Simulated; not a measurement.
# The valence band of ZnCu as photoemission sees it, part 3 of 3

What would valence photoemission of ZnCu look like, and what sets its shape?

DFT, LDA, plane-wave PAW, default files, scalar-relativistic (the session's first sound run).

So far. Step 2 (Self-consistent run, DOS and bands): At this lattice the functional leaves a pressure of -9.9 GPa, which narrows the bands against the functional's own equilibrium. At the Fermi level the DOS is 0.50 states/eV a cell. Step 6 (Another volume): Of the bands kept, 2 cross the Fermi level on this path.

## (7) Other settings

This step: DFT, LDA, plane-wave PAW, default files, scalar-relativistic; changed: basis.ecutwfc = "200 eV".

Other settings are tried.

Contents of input.yaml:

```yaml
crystal:
  lattice:
    - [2.945, 0.0, 0.0]
    - [0.0, 2.945, 0.0]
    - [0.0, 0.0, 2.945]
  atoms:
    - { symbol: Zn, position: [0.5, 0.5, 0.5] }
    - { symbol: Cu, position: [0.0, 0.0, 0.0] }
kpoints:
  mp_grid: { grid: [14, 14, 14] }
scf:
  occupations: { method: fermi_dirac, width: 0.05 }
  n_extra_bands: 8
hamiltonian:
  xc: lda
  pseudopotentials: { kind: paw }
output:
  forces: true
  stress: true
  dos:
    projected: true
    de: 0.05
    e_range: [-30, 12]
    nscf_kmesh: { grid: [22, 22, 22] }
basis:
  ecutwfc: "200 eV"
```

On the command line:

```console
> dft run input.yaml --threads 2 --pin off --max-ram 4096MiB --backend cpu --events-out ev --progress --plain --runs-dir out
```

Elapsed: 3.6 s, on 2 threads of Arm Neoverse V1, shared host; peak memory 0.29 GiB; 6.7 s of CPU time.

Residual by cycle:

cycle, log10 residual and a bar from the least value:
```
        1        0.6 ##############################
        2       -0.9 ########################
        3       -1.9 #####################
        4       -3.1 ################
        5       -4.4 ###########
        6       -5.6 ######
        7       -7.2
```

The run finished with changed settings (basis.ecutwfc = "200 eV"); it serves as a test.

Side by side:

```csv
quantity,this run,sound run,difference
free energy (eV),-9780.2,-9802.1,21.9
energy at zero smearing (eV),-9780.2,-9802.1,21.9
smearing term TS (eV),0.0028955,0.0028949,5.8e-7
Fermi energy (eV),13.501,14.102,-0.602
gap by band count (eV),-9.4397,-8.1337,-1.31
pressure (GPa),-10.283,-9.9302,-0.352
share of occupied states in no projected shell (of the occupied states in the window),0.028,0.0303,-0.0023
DOS at the Fermi level (states/eV/cell),0.4511,0.5039,-0.0528
```

The two runs differ clearly in the gap by band count: -9.44 eV against -8.13 eV.

## (8) Other settings: scf.mixing.preconditioner = "kerker_dos"

This step: DFT, LDA, plane-wave PAW, default files, scalar-relativistic; changed: scf.mixing.preconditioner = "kerker_dos".

Some settings are changed to see whether the read-outs move.

Edit input.yaml of step 7 so:

```diff
@@ -13,2 +13,3 @@
   n_extra_bands: 8
+  mixing: { preconditioner: kerker_dos }
 hamiltonian:
@@ -24,3 +25 @@
     nscf_kmesh: { grid: [22, 22, 22] }
-basis:
-  ecutwfc: "200 eV"
```

It took 6.4 s on 2 threads; peak memory 0.36 GiB.

Numbers from this step:

```yaml
free_energy: -9802.1318 eV
energy_at_zero_smearing: -9802.1304 eV
smearing_term_ts: 0.002895 eV
fermi_energy: 14.10 eV
pressure: -9.930 GPa
share_of_occupied_states_in_no_projected_shell: 0.0303 of the occupied states in the window
dos_at_the_fermi_level: 0.5039 states/eV/cell
```

The DOS has structure finer than the step of the table below, so its rows give means over 1 eV, whole bins alone (the curve runs from -11.8 to 12.0 eV). Peaks (eV: height): total -7.4: 14.8, -3.5: 8.17, -3.2: 8.58, -2.8: 13.8; Zn 3d -7.4: 14.2; Cu 3d -3.5: 7.69, -3.2: 8.21, -2.8: 13.3; Cu 4s -7.8: 0.484, -3.8: 0.260, -1.8: 0.245, 2.8: 0.181; Zn 4s -7.9: 0.333, -5.0: 0.392, -1.0: 0.104, 2.5: 0.194.

* holds the states left over by the projection beside any projected weight of its own, shared among the starred shells. Table of DOS by E, zero at the Fermi level; means over each step; values in states/eV/cell:

| E (eV) | total | Zn 3d | Cu 3d | Cu 4s | Zn 4s | Cu 4p* | Zn 4p* |
| --- | --- | --- | --- | --- | --- | --- | --- |
| -11 | 0 | 0 | 0 | 0 | 0 | 0 | 0 |
| -10 | 0.0889 | 3.7e-4 | 1.1e-4 | 0.0485 | 0.0394 | 2.4e-4 | 1.6e-4 |
| -9 | 0.237 | 0.0152 | 0.00219 | 0.114 | 0.104 | 8.2e-4 | 3.9e-4 |
| -8 | 4.60 | 4.04 | 0.123 | 0.218 | 0.209 | 0.00781 | 0.00645 |
| -7 | 5.78 | 5.46 | 0.119 | 0.0832 | 0.106 | 0.00760 | 0.00679 |
| -6 | 0.500 | 0.107 | 0.0804 | 0.145 | 0.156 | 0.00561 | 0.00494 |
| -5 | 0.906 | 0.0967 | 0.427 | 0.0852 | 0.269 | 0.0145 | 0.0138 |
| -4 | 2.84 | 0.0993 | 2.43 | 0.156 | 0.0639 | 0.0455 | 0.0452 |
| -3 | 6.29 | 0.117 | 5.96 | 0.0555 | 0.0717 | 0.0434 | 0.0431 |
| -2 | 0.797 | 0.0147 | 0.448 | 0.141 | 0.0836 | 0.0549 | 0.0548 |
| -1 | 0.682 | 0.0119 | 0.191 | 0.155 | 0.102 | 0.111 | 0.111 |
| 0 | 0.506 | 0.00711 | 0.0737 | 0.0948 | 0.0862 | 0.122 | 0.122 |
| 1 | 0.369 | 0.00367 | 0.0300 | 0.0557 | 0.0577 | 0.111 | 0.111 |
| 2 | 0.447 | 0.00462 | 0.0330 | 0.0888 | 0.125 | 0.0977 | 0.0977 |
| 3 | 0.699 | 0.00687 | 0.0328 | 0.166 | 0.174 | 0.160 | 0.160 |
| 4 | 0.690 | 0.00438 | 0.0169 | 0.112 | 0.115 | 0.221 | 0.221 |
| 5 | 0.684 | 0.00275 | 0.0103 | 0.0740 | 0.0773 | 0.260 | 0.260 |
| 6 | 0.745 | 0.00190 | 0.00673 | 0.0566 | 0.0451 | 0.318 | 0.318 |
| 7 | 0.760 | 0.00142 | 0.00435 | 0.0385 | 0.0235 | 0.346 | 0.346 |
| 8 | 0.732 | 0.00103 | 0.00285 | 0.0226 | 0.0125 | 0.347 | 0.347 |
| 9 | 0.698 | 7.2e-4 | 0.00187 | 0.0133 | 0.00664 | 0.338 | 0.338 |
| 10 | 0.667 | 5.0e-4 | 0.00122 | 0.00809 | 0.00363 | 0.327 | 0.327 |
| 11 | 0.653 | 3.6e-4 | 8.2e-4 | 0.00518 | 0.00194 | 0.322 | 0.322 |

The free energy moves by 0.0 meV an atom against the base run, the DOS at the Fermi level from 0.50 to 0.50 states/eV.

## (9) What came out

| Property | Result |
| --- | --- |
| least gap on the mesh and the path | under 0.05 eV or none |
| strongest listed peak within 13 eV of the zero, at 1486.7 eV | 7.4 eV binding, mostly Zn 3d |
| strongest listed peak within 13 eV of the zero, at 21.2 eV | 2.9 eV binding, mostly Cu 3d |
| Zn 3d centre of the filled part | -7.31 eV (10.0 states an atom) |
| Cu 3d centre of the filled part | -3.33 eV (9.8 states an atom) |
| LDA (7.7 s on 2 threads) | no clear gap, highest Al Kα peak within 13 eV at 7.4 eV (Zn 3d) |
| RPBE (7 s on 2 threads) | no clear gap, highest Al Kα peak within 13 eV at 7.3 eV (Zn 3d) |
| PBEsol (7.4 s on 2 threads) | no clear gap, highest Al Kα peak within 13 eV at 7.3 eV (Zn 3d) |
| all-electron datasets (29 s on 2 threads) | no clear gap, highest Al Kα peak within 13 eV at 7.4 eV (Zn 3d) |
| volume × 0.96 (6.9 s on 2 threads) | no clear gap, highest Al Kα peak within 13 eV at 7.5 eV (Zn 3d) |
| other settings #2 (6.4 s on 2 threads) | no clear gap, highest Al Kα peak within 13 eV at 7.4 eV (Zn 3d) |

What this shows: ZnCu is without a gap at the base level, and its valence spectrum changes with photon energy as the shells' cross sections do. At 21.2 eV the valence spectrum has its highest listed peaks within 10.8 eV at 2.9 eV (Cu 3d), 3.1 eV (Cu 3d), 3.5 eV (Cu 3d) and 7.4 eV (Zn 3d). At 1486.7 eV the valence spectrum has its highest listed peaks within 11.4 eV at 2.9 eV (Cu 3d), 3.1 eV (Cu 3d), 3.5 eV (Cu 3d) and 7.4 eV (Zn 3d). The shell named is the one with most of the intensity, cross sections included, not always the one with most states there. In the main run, from 1486.7 eV towards hard X-rays the Zn 4s share grows by 22 points, as its cross section falls more slowly with photon energy than those of the shells it gains on. At 21.2 eV the area is led by Cu 3d (67 %), at 8047.8 eV by Zn 3d (34 %). These are Kohn–Sham levels; self-energy shifts and satellites are missing. Semilocal functionals underbind filled localised shells, so the Zn 3d and Cu 3d peak should lie deeper in a measurement, and spin–orbit coupling splits d and f lines of heavy atoms. Each run has its own recipe for the spectra (widths, photon energies, in some runs the light), so peak heights and places can differ between runs for that reason too.

[Logs are printed without paths, hosts, clocks, repeated set-up lines and the standing remarks that a program may print on its own settings, such as how far it seeks lower states.]

[Hosts, paths, dates, database ids (printed as entryN), source tags and the programs' standing remarks are cut or masked in the printed files.]

[Maps of the electrostatic potential energy from the program leave out the sawtooth potential of an applied field or a dipole correction, so their vacuum need not be flat; work functions include it.]

[Peak lists hold at most the 14 tallest peaks of each spectrum; further lines can be left out.]
